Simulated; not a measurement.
**Charge state +1 of H_i (antibonding, by N) in GaN (F-43m)**

How does the lattice of GaN (F-43m) respond to H_i (antibonding, by N) at charge +1, and which states lie at the filling edge? The model is a cell of 54 host atoms with 1 H put in.

Calculated with an electronic-structure code; plane-wave PAW DFT, r2SCAN; relaxation and single points of a defect supercell at fixed charge in a uniform background.

### Step 1. Starting point

The cell holds 55 atoms: 27 Ga, 27 N and 1 H. Its edges and angles: a = 9.542 Å, b = 9.542 Å, c = 9.542 Å, α = 60.0°, β = 60.0°, γ = 60.0°. It derives from GaN (space group F-43m). Nearest the centre at fractional (0.461, 0.284, 0.461): H55 at 0.00 Å, N28 at 1.03 Å, Ga45 at 1.88 Å, Ga29 at 1.88 Å, Ga27 at 1.88 Å, N40 at 2.41 Å, N24 at 2.41 Å, N22 at 2.41 Å. The cell carries charge +1.

As a file:

```xyz
55
Lattice="0.0000 6.7472 6.7472 6.7472 0.0000 6.7472 6.7472 6.7472 0.0000" Properties=species:S:1:pos:R:3 pbc="T T T"
Ga    0.0000    0.0000    0.0000
N     1.1245    1.1245    1.1245
Ga    2.2491    2.2491    0.0000
N     3.3736    3.3736    1.1245
Ga    4.4981    4.4981    0.0000
N     5.6227    5.6227    1.1245
Ga    2.2491    0.0000    2.2491
N     3.3736    1.1245    3.3736
Ga    4.4981    2.2491    2.2491
N     5.6227    3.3736    3.3736
Ga    6.7472    4.4981    2.2491
N     7.8717    5.6227    3.3736
Ga    4.4981    0.0000    4.4981
N     5.6227    1.1245    5.6227
Ga    6.7472    2.2491    4.4981
N     7.8717    3.3736    5.6227
Ga    8.9962    4.4981    4.4981
N    10.1208    5.6227    5.6227
Ga    0.0000    2.2491    2.2491
N     1.1245    3.3736    3.3736
Ga    2.2491    4.4981    2.2491
N     3.3736    5.6227    3.3736
Ga    4.4981    6.7472    2.2491
N     5.6227    7.8717    3.3736
Ga    2.2491    2.2491    4.4981
N     3.3736    3.3736    5.6227
Ga    4.4981    4.4981    4.4981
N     5.6227    5.6227    5.6227
Ga    6.7472    6.7472    4.4981
N     7.8717    7.8717    5.6227
Ga    4.4981    2.2491    6.7472
N     5.6227    3.3736    7.8717
Ga    6.7472    4.4981    6.7472
N     7.8717    5.6227    7.8717
Ga    8.9962    6.7472    6.7472
N    10.1208    7.8717    7.8717
Ga    0.0000    4.4981    4.4981
N     1.1245    5.6227    5.6227
Ga    2.2491    6.7472    4.4981
N     3.3736    7.8717    5.6227
Ga    4.4981    8.9962    4.4981
N     5.6227   10.1208    5.6227
Ga    2.2491    4.4981    6.7472
N     3.3736    5.6227    7.8717
Ga    4.4981    6.7472    6.7472
N     5.6227    7.8717    7.8717
Ga    6.7472    8.9962    6.7472
N     7.8717   10.1208    7.8717
Ga    4.4981    4.4981    8.9962
N     5.6227    5.6227   10.1208
Ga    6.7472    6.7472    8.9962
N     7.8717    7.8717   10.1208
Ga    8.9962    8.9962    8.9962
N    10.1208   10.1208   10.1208
H     5.0280    6.2173    5.0280
```

Screening for the image-charge correction: ε∞ = 6.01, ε0 = 10.56, computed on the host (DFPT, PBEsol, on the r2SCAN cell), and a cell off the functional's own equilibrium shifts the ionic part.

The cell's shortest repeat is 9.5 Å.

### Step 2. Relaxation, r2SCAN

Each atom starts 0.05 Å or so off its site in a random direction: a symmetric start keeps its symmetry, and would miss off-centre moves and Jahn–Teller distortions. Forces are taken on a 2×2×2 shifted mesh. The cell holds 1 electron fewer than the neutral one, with a uniform background that keeps it neutral on the whole.

The input, qp1.relax/input.yaml:

```yaml
crystal:
  lattice:
    - [0.0, 6.7471812, 6.7471812]
    - [6.7471812, 0.0, 6.7471812]
    - [6.7471812, 6.7471812, 0.0]
  atoms:
    - { symbol: Ga, position: [0.0, 0.0, 0.0] }
    - { symbol: "N", position: [0.08333333, 0.08333333, 0.08333333] }
    - { symbol: Ga, position: [0.0, 0.0, 0.33333333] }
    - { symbol: "N", position: [0.08333333, 0.08333333, 0.41666667] }
    - { symbol: Ga, position: [0.0, 0.0, 0.66666667] }
    - { symbol: "N", position: [0.08333333, 0.08333333, 0.75] }
    - { symbol: Ga, position: [0.0, 0.33333333, 0.0] }
    - { symbol: "N", position: [0.08333333, 0.41666667, 0.08333333] }
    - { symbol: Ga, position: [0.0, 0.33333333, 0.33333333] }
    - { symbol: "N", position: [0.08333333, 0.41666667, 0.41666667] }
    - { symbol: Ga, position: [0.0, 0.33333333, 0.66666667] }
    - { symbol: "N", position: [0.08333333, 0.41666667, 0.75] }
    - { symbol: Ga, position: [0.0, 0.66666667, 0.0] }
    - { symbol: "N", position: [0.08333333, 0.75, 0.08333333] }
    - { symbol: Ga, position: [0.0, 0.66666667, 0.33333333] }
    - { symbol: "N", position: [0.08333333, 0.75, 0.41666667] }
    - { symbol: Ga, position: [0.0, 0.66666667, 0.66666667] }
    - { symbol: "N", position: [0.08333333, 0.75, 0.75] }
    - { symbol: Ga, position: [0.33333333, 0.0, 0.0] }
    - { symbol: "N", position: [0.41666667, 0.08333333, 0.08333333] }
    - { symbol: Ga, position: [0.33333333, 0.0, 0.33333333] }
    - { symbol: "N", position: [0.41666667, 0.08333333, 0.41666667] }
    - { symbol: Ga, position: [0.33333333, 0.0, 0.66666667] }
    - { symbol: "N", position: [0.41666667, 0.08333333, 0.75] }
    - { symbol: Ga, position: [0.33333333, 0.33333333, 0.0] }
    - { symbol: "N", position: [0.41666667, 0.41666667, 0.08333333] }
    - { symbol: Ga, position: [0.33333333, 0.33333333, 0.33333333] }
    - { symbol: "N", position: [0.41666667, 0.41666667, 0.41666667] }
    - { symbol: Ga, position: [0.33333333, 0.33333333, 0.66666667] }
    - { symbol: "N", position: [0.41666667, 0.41666667, 0.75] }
    - { symbol: Ga, position: [0.33333333, 0.66666667, 0.0] }
    - { symbol: "N", position: [0.41666667, 0.75, 0.08333333] }
    - { symbol: Ga, position: [0.33333333, 0.66666667, 0.33333333] }
    - { symbol: "N", position: [0.41666667, 0.75, 0.41666667] }
    - { symbol: Ga, position: [0.33333333, 0.66666667, 0.66666667] }
    - { symbol: "N", position: [0.41666667, 0.75, 0.75] }
    - { symbol: Ga, position: [0.66666667, 0.0, 0.0] }
    - { symbol: "N", position: [0.75, 0.08333333, 0.08333333] }
    - { symbol: Ga, position: [0.66666667, 0.0, 0.33333333] }
    - { symbol: "N", position: [0.75, 0.08333333, 0.41666667] }
    - { symbol: Ga, position: [0.66666667, 0.0, 0.66666667] }
    - { symbol: "N", position: [0.75, 0.08333333, 0.75] }
    - { symbol: Ga, position: [0.66666667, 0.33333333, 0.0] }
    - { symbol: "N", position: [0.75, 0.41666667, 0.08333333] }
    - { symbol: Ga, position: [0.66666667, 0.33333333, 0.33333333] }
    - { symbol: "N", position: [0.75, 0.41666667, 0.41666667] }
    - { symbol: Ga, position: [0.66666667, 0.33333333, 0.66666667] }
    - { symbol: "N", position: [0.75, 0.41666667, 0.75] }
    - { symbol: Ga, position: [0.66666667, 0.66666667, 0.0] }
    - { symbol: "N", position: [0.75, 0.75, 0.08333333] }
    - { symbol: Ga, position: [0.66666667, 0.66666667, 0.33333333] }
    - { symbol: "N", position: [0.75, 0.75, 0.41666667] }
    - { symbol: Ga, position: [0.66666667, 0.66666667, 0.66666667] }
    - { symbol: "N", position: [0.75, 0.75, 0.75] }
    - { symbol: H, position: [0.460735, 0.284462, 0.460735] }
  host:
    repeats: [3, 3, 3]
    atoms:
      - { symbol: Ga, position: [0.0, 0.0, 0.0] }
      - { symbol: "N", position: [0.25, 0.25, 0.25] }
total_charge: 1
basis:
  ecutwfc: 500
  xc_grid: 2
hamiltonian:
  xc: r2scan
kpoints:
  mp_grid: { grid: [2, 2, 2], shift: [0.5, 0.5, 0.5] }
scf:
  occupations: { method: fixed }
  max_iter: 80
output:
  forces: true
  charged_corrections:
    epsilon: 6.01
    static_epsilon: 10.56
    defect_position: [0.460735, 0.284462, 0.460735]
relax:
  f_tol: 0.02
  max_steps: 80
  random_displacement: { amplitude: 0.05, seed: 88 }
checkpoint:
  write: "../qp1.relax.run"
  compress: false
  write_wavefunctions: true
  write_every: 100000
```

On the command line:

```
> dft run input.yaml --threads 4 --pin off --max-ram 7536MiB --backend cpu --events-out ev --progress --plain --runs-dir out
```

Numbers of over 12 decimals in the logs are rounded to 6 here.

Log:

```text
[... repeated set-up lines and file paths are left out, and long positions are rounded to six places ...]
Engine: dft, aarch64-unknown-linux-gnu
Pseudopotentials: kind: paw
Pseudopotential: Ga, paw, valence charge 13, recommended cutoff 500 eV (meta_gga), Ga.paw
Pseudopotential: N, paw, valence charge 5, recommended cutoff 500 eV (meta_gga), N.paw
Pseudopotential: H, paw, valence charge 1, recommended cutoff 500 eV (meta_gga), H.paw
Functional definition: r2SCAN
  parameter k0 = 0.174
  parameter k1 = 0.065
  parameter a1 = 4.9479
  exchange = r2scan_x(k0 = k0, k1 = k1, a1 = a1)
  correlation = r2scan_c
Crystal: 55 atoms, lattice volume = 614.323 Å³
Basis set: ecut = 500 eV, 15593 PW (Γ), exchange–correlation on 144×144×144 points (8 copies of the dense FFT grid, shifted against one another)
Bands: 298, of which v1, the nominal top of the filled ones, is band 243 counted from 1 (242 counted from 0)
Symmetry: 1 space group operations
k-points: 4 of 8 (time reversal used)
Non-local potential: Ga, projectors of the file, l = 0: 2, l = 1: 2, l = 2: 3, l = 3: 1
Non-local potential: N, projectors of the file, l = 0: 2, l = 1: 2, l = 2: 1
Non-local potential: H, projectors of the file, l = 0: 2, l = 1: 1
PAW form: soft (Blöchl's): semilocal exchange-correlation on the pseudo side does not see the compensation charge
PAW frozen core: Ga, regenerated for the run's functional (the file was generated under x = pbe(κ = 0.804, μ = 0.219515), c = pbe(β = 0.066725))
PAW frozen core: N, regenerated for the run's functional (the file was generated under x = pbe(κ = 0.804, μ = 0.219515), c = pbe(β = 0.066725))
PAW one-centre angular grid: Ga, 590 points (default); XC on 160 Gauss nodes
PAW one-centre angular grid: N, 302 points (default); XC on 160 Gauss nodes
PAW one-centre angular grid: H, 302 points (default); XC on 160 Gauss nodes
Initial density: superposition of atomic densities (neutral atoms scaled as one to the charged cell's electrons: chi_scale 0, normalization atom), corrected by the library's trained network
Initial wavefunctions: pseudopotential atomic-orbital guess
Functional: x = r2scan, c = r2scan; τ floored in thin density (d = 2e-4 eV/Å³)
SCF iter   1: F=—  HF=-112784.613148 eV  |F-HF|=—  |Δ(HF+E_count)|=         —  Δρ=2.11e-2  dr2=1.25e0  dr2_τ=2.58e0  ethr=1.77e-3  ⟨swp⟩=5.0  Hψ=4096  notcnv=0  defer=209
preconditioner: auto → Resta (q_TF=auto, 2.624 Å⁻¹)  ε∞=4.4  [insulator: Δε(μ)=2.630 eV  Ē_g=17.795 eV  n_scr=168 (ndim 8)  ℏωp=33.0 eV  f_vac=0.001  ε∞_Penn≈4.4]
SCF iter   2: F=—  HF=-112785.061491 eV  |F-HF|=—  |Δ(HF+E_count)|=   4.48e-1  Δρ=7.96e-3  dr2=2.31e-1  dr2_τ=7.14e-3  ethr=2.57e-4  ⟨swp⟩=2.0  Hψ=2280  notcnv=0  defer=209
SCF iter   3: F=—  HF=-112784.999732 eV  |F-HF|=—  |Δ(HF+E_count)|=   6.18e-2  Δρ=4.65e-3  dr2=6.95e-2  dr2_τ=1.59e-3  ethr=4.75e-5  ⟨swp⟩=3.0  Hψ=1972  notcnv=0  defer=212
SCF iter   4: F=—  HF=-112784.982788 eV  |F-HF|=—  |Δ(HF+E_count)|=   1.69e-2  Δρ=5.97e-4  dr2=1.55e-3  dr2_τ=1.52e-4  ethr=1.43e-5  ⟨swp⟩=2.5  Hψ=1974  notcnv=0  defer=212
SCF iter   5: F=—  HF=-112784.984000 eV  |F-HF|=—  |Δ(HF+E_count)|=   1.21e-3  Δρ=2.79e-4  dr2=3.22e-4  dr2_τ=5.12e-5  ethr=3.20e-7  ⟨swp⟩=2.0  Hψ=2169  notcnv=0  defer=212
SCF iter   6: F=—  HF=-112784.984071 eV  |F-HF|=—  |Δ(HF+E_count)|=   7.04e-5  Δρ=9.40e-5  dr2=5.28e-5  dr2_τ=8.38e-6  ethr=6.62e-8  ⟨swp⟩=3.0  Hψ=1968  notcnv=0  defer=212
SCF iter   7: F=-112784.984060 eV  HF=-112784.984060 eV  |F-HF|=4.91e-8  |Δ(HF+E_count)|=   1.05e-5  Δρ=2.37e-5  dr2=3.16e-6  dr2_τ=2.85e-7  ethr=2.06e-9  ⟨swp⟩=5.0  Hψ=4320  notcnv=0
SCF 1 converged in 7 iterations: F = -112784.984060 eV  dr2 = 3.16e-6
  greatest PAW one-centre occupation: 0.995 electrons in one spin orbital (limit 2), on the Ga atom at site 26 (counted from 0), in its partial waves of l = 2
relax step   1: F+E_penalty+E_count = -112784.98405993 eV  Δ(F+E_penalty+E_count) = +0.000e0 eV  max|allowed force component| = 4.004e0 eV/Å  Δτ_max = 0.0000 Å  (7 SCF iters, dr2 threshold 1.00e-5 eV, accepted)
[... the SCF cycles and remarks between the steps are left out from here to the last step ...]
relax step   2: F+E_penalty+E_count = -112787.08428076 eV  Δ(F+E_penalty+E_count) = -2.100e0 eV  max|allowed force component| = 1.354e0 eV/Å  Δτ_max = 0.1501 Å  (6 SCF iters, dr2 threshold 1.00e-4 eV, accepted)
relax step   3: F+E_penalty+E_count = -112787.60000748 eV  Δ(F+E_penalty+E_count) = -5.157e-1 eV  max|allowed force component| = 2.412e-1 eV/Å  Δτ_max = 0.0778 Å  (6 SCF iters, dr2 threshold 1.00e-4 eV, accepted)
relax step   4: F+E_penalty+E_count = -112787.62656204 eV  Δ(F+E_penalty+E_count) = -2.655e-2 eV  max|allowed force component| = 1.241e-1 eV/Å  Δτ_max = 0.0277 Å  (6 SCF iters, dr2 threshold 3.64e-6 eV, accepted)
relax step   5: F+E_penalty+E_count = -112787.63433744 eV  Δ(F+E_penalty+E_count) = -7.775e-3 eV  max|allowed force component| = 3.921e-2 eV/Å  Δτ_max = 0.0552 Å  (6 SCF iters, dr2 threshold 9.62e-7 eV, accepted)
relax step   6: F+E_penalty+E_count = -112787.63466130 eV  Δ(F+E_penalty+E_count) = -3.239e-4 eV  max|allowed force component| = 2.180e-2 eV/Å  Δτ_max = 0.0080 Å  (6 SCF iters, accepted)
SCF iter   1: F=—  HF=-112787.634678 eV  |F-HF|=—  |Δ(HF+E_count)|=         —  Δρ=6.78e-5  dr2=1.40e-5  dr2_τ=1.39e-5  ethr=1.83e-8  ⟨swp⟩=4.8  Hψ=3235  notcnv=0  defer=206
SCF iter   2: F=—  HF=-112787.634683 eV  |F-HF|=—  |Δ(HF+E_count)|=   5.16e-6  Δρ=3.24e-5  dr2=2.13e-6  dr2_τ=2.48e-7  ethr=2.89e-9  ⟨swp⟩=2.0  Hψ=2237  notcnv=0  defer=206
SCF iter   3: F=—  HF=-112787.634683 eV  |F-HF|=—  |Δ(HF+E_count)|=   7.81e-8  Δρ=9.26e-6  dr2=2.44e-7  dr2_τ=4.06e-8  ethr=4.38e-10  ⟨swp⟩=2.0  Hψ=1785  notcnv=0  defer=206
SCF iter   4: F=-112787.634684 eV  HF=-112787.634684 eV  |F-HF|=1.06e-9  |Δ(HF+E_count)|=   7.78e-8  Δρ=1.90e-6  dr2=1.76e-8  dr2_τ=1.13e-9  ethr=2.06e-11  ⟨swp⟩=4.0  Hψ=4122  notcnv=0
SCF 7 converged in 4 iterations: F = -112787.634684 eV  dr2 = 1.76e-8
relax step   7: F+E_penalty+E_count = -112787.63468356 eV  Δ(F+E_penalty+E_count) = -2.226e-5 eV  max|allowed force component| = 1.628e-3 eV/Å  Δτ_max = 0.0012 Å  (4 SCF iters, accepted)
NSCF: frozen V_eff on 4 k-points
the band table was solved once a step of the walk had ended and its energy, with any forces and stress, was formed, with the checks that follow a solve (4710 applications of the Hamiltonian). They found nothing against the state; [...]
iter 1 solved again at ethr=3.63e-12 eV; its pass at ethr=3.10e-3 eV (dr2=1.76e-8 eV) is discarded
SCF iter   1: F=—  HF=-112787.634684 eV  |F-HF|=—  |Δ(HF+E_count)|=         —  Δρ=1.90e-6  dr2=1.76e-8  dr2_τ=1.13e-9  ethr=3.63e-12  ⟨swp⟩=2.2  Hψ=4235  notcnv=0
SCF iter   2: F=-112787.634684 eV  HF=-112787.634684 eV  |F-HF|=7.28e-10  |Δ(HF+E_count)|=   1.72e-9  Δρ=1.13e-6  dr2=6.85e-9  dr2_τ=2.14e-10  ethr=3.62e-12  ⟨swp⟩=3.0  Hψ=3004  notcnv=0
SCF 8 converged in 2 iterations: F = -112787.634684 eV  dr2 = 6.85e-9
NSCF: frozen V_eff on 4 k-points
the band table was solved once a step of the walk had ended and its energy, with any forces and stress, was formed, with the checks that follow a solve (3619 applications of the Hamiltonian). They found nothing against the state; [...]
SCF converged after 2 iterations
Free energy (F): -112787.634684 eV
Harris-Foulkes:  -112787.634684 eV  (|F-HF|=7.28e-10)
Internal energy: -112787.634684 eV  (E = F + TS)
E sigma→0 (E₀):  -112787.634684 eV
Fermi energy:    9.404578 eV
--- Per-component energies (eV) ---
  E_band       = -401.883348
  E_kinetic    = 6676.033605
  E_local      = -52621.174614  (includes V_loc(G=0)·N_el)
  E_nonlocal   = 12861.971764
  E_hartree    = 24279.116099
  E_xc         = -3288.200989
  E_vxc        = -3878.589749  (∫ρ·V_xc dr)
  E_paw        = -57705.646464  (= ΣΔE_a)
  E_vpaw       = -12210.231443  (= ΣTr[D̂ρ^β])
  E_aug_tail   = -0.001045  (compensation charges beyond the density's cutoff)
  E_vtau       = 211.876107  (kinetic-family band-sum trace: ∫τ·v_τ [+ j·A + Jᵃ·Aᵃ] dr)
  E_ewald      = -42971.301909
  E_core_change = -18.431130  (= ΣΔE_core)
  E_smearing   = -0.000000  (= −TS)
  E_closure    = 0.000000  (closes the sum)
  E_deformation_potential = 18.118903  (in the stress; not in F)
  Σ components = -112787.634684   (vs F -112787.634684, Δ=0.00e0)
--- Forces (eV/Å), atoms counted from 1 ---
  atom   1  Ga    -0.00002932    -0.00006794    -0.00000842
  atom   2  N     -0.00000687     0.00017977     0.00007388
  [... 19 atoms left out ...]
  atom  22  N     -0.00045437    -0.00013838    -0.00042305
  [... 1 atom left out ...]
  atom  24  N      0.00025758     0.00064991    -0.00041178
  [... 2 atoms left out ...]
  atom  27  Ga    -0.00013031     0.00040683    -0.00003781
  atom  28  N      0.00161432    -0.00110570     0.00163400
  atom  29  Ga    -0.00054766    -0.00007204    -0.00005773
  [... 9 atoms left out ...]
  atom  39  Ga     0.00059626    -0.00028329     0.00025532
  atom  40  N     -0.00051658     0.00060670     0.00031371
  atom  41  Ga     0.00025761    -0.00034268     0.00019819
  [... 3 atoms left out ...]
  atom  45  Ga    -0.00009088    -0.00002511    -0.00060132
  [... 9 atoms left out ...]
  atom  55  H     -0.00159118     0.00165967    -0.00165331
  max |Σ_I F_I| component: 5.33e-3 eV/Å
--- Charged-cell corrections in eV (Makov–Payne, q = +1.000 e, ε = 10.560) ---
  F (periodic)     = -112787.634684  (uncorrected; the corrections below are reported, never added to it)
  E_corr1          = +0.231650  (monopole, q²α_M/2εL)
  F Makov-Payne    = -112787.403034  (F + E_corr1; no measured alignment; for a localised charge, not one spread in a band: unchecked)
  no potential alignment in this run, which stands beside a crystal: run the host's input off dft write-host-input, and read the two finished runs by dft place-levels (neither reads a slab, a wire or a sheet, whose cell leaves a vacuum)
--- Band table (eV) ---
  k-point 0: bands = ["-8.0759", "-7.1397", "-6.7420", "-6.6006", [... 290 left out ...] "18.9176", "19.0222", "19.6646", "20.0918"]
  k-point 1: bands = ["-8.0666", "-6.9954", "-6.8509", "-6.7188", [... 290 left out ...] "18.5336", "19.1005", "19.2164", "19.4592"]
  [... further k-points left out ...]
--- Relaxed structure (7 steps of the walk, 7 accepted, 0 SCFs on fresh bases) ---
  F+E_penalty+E_count = -112787.63468356 eV   max|allowed force component| = 1.628e-3 eV/Å
  atoms:
    - { symbol: Ga, position: [-0.001010, 0.000487, -0.000655] }
    - { symbol: N, position: [0.083175, 0.082351, 0.083528] }
    [... 19 atoms left out ...]
    - { symbol: N, position: [0.415200, 0.084940, 0.415556] }
    [... 1 atom left out ...]
    - { symbol: N, position: [0.415188, 0.084927, 0.750051] }
    [... 2 atoms left out ...]
    - { symbol: Ga, position: [0.323491, 0.334083, 0.323849] }
    - { symbol: N, position: [0.422515, 0.397366, 0.422871] }
    - { symbol: Ga, position: [0.323507, 0.334069, 0.684258] }
    [... 9 atoms left out ...]
    - { symbol: Ga, position: [0.666579, 0.001154, 0.331048] }
    - { symbol: N, position: [0.749696, 0.084928, 0.415542] }
    - { symbol: Ga, position: [0.666572, 0.001161, 0.666925] }
    [... 3 atoms left out ...]
    - { symbol: Ga, position: [0.683906, 0.334070, 0.323860] }
    [... 9 atoms left out ...]
    - { symbol: H, position: [0.466690, 0.264838, 0.467034] }
```

Wall time 6.6 min (4 threads of Arm Neoverse V1, shared host); peak memory 5.2 GiB.

Relaxation path:

```csv
step,energy less that of the first step (eV),largest force component (eV/Å)
1,0.0000,4.0043
2,-2.1002,1.3537
3,-2.6159,0.2412
4,-2.6425,0.1241
5,-2.6503,0.0392
6,-2.6506,0.0218
7,-2.6506,0.0016
```

The atoms that moved most (Å, from the sites as typed, ahead of the random displacement, the mean shift of all atoms taken out):

```csv
atom,dx,dy,dz,length
H55,-0.088,0.087,-0.088,0.152
N28,-0.087,0.086,-0.087,0.150
Ga27,-0.057,-0.126,-0.057,0.149
Ga45,-0.057,0.057,0.125,0.149
Ga29,0.125,0.057,-0.057,0.149
Ga33,0.035,-0.035,0.035,0.060
N16,-0.018,0.018,-0.012,0.029
N32,-0.012,0.018,-0.018,0.029
```

The largest force component ends at 0.0016 eV/Å, within the tolerance of 0.02 eV/Å. The energy fell by 2.65 eV, counted from the randomly displaced start.

Neighbours of H55 at the end:

```csv
atom,distance (Å)
N28,1.033
Ga27,2.057
Ga45,2.058
Ga29,2.058
N22,2.315
N40,2.316
N24,2.316
Ga39,2.765
Ga23,2.765
Ga41,2.765
```

(Part 1 of 2 ends here.)

[Logs are printed without paths, hosts, clocks, repeated set-up lines and the standing remarks that a program may print on its own settings, such as how far it seeks lower states.]

[Hosts, paths, dates, database ids (printed as entryN), source tags and the programs' standing remarks are cut or masked in the printed files.]

[A defect's name tells the site on which it was built; relaxed atoms can leave that site.]

[For some hosts the program warned that the k-mesh of the response run may be too coarse for force constants and the static dielectric constant; such warnings are not shown here.]
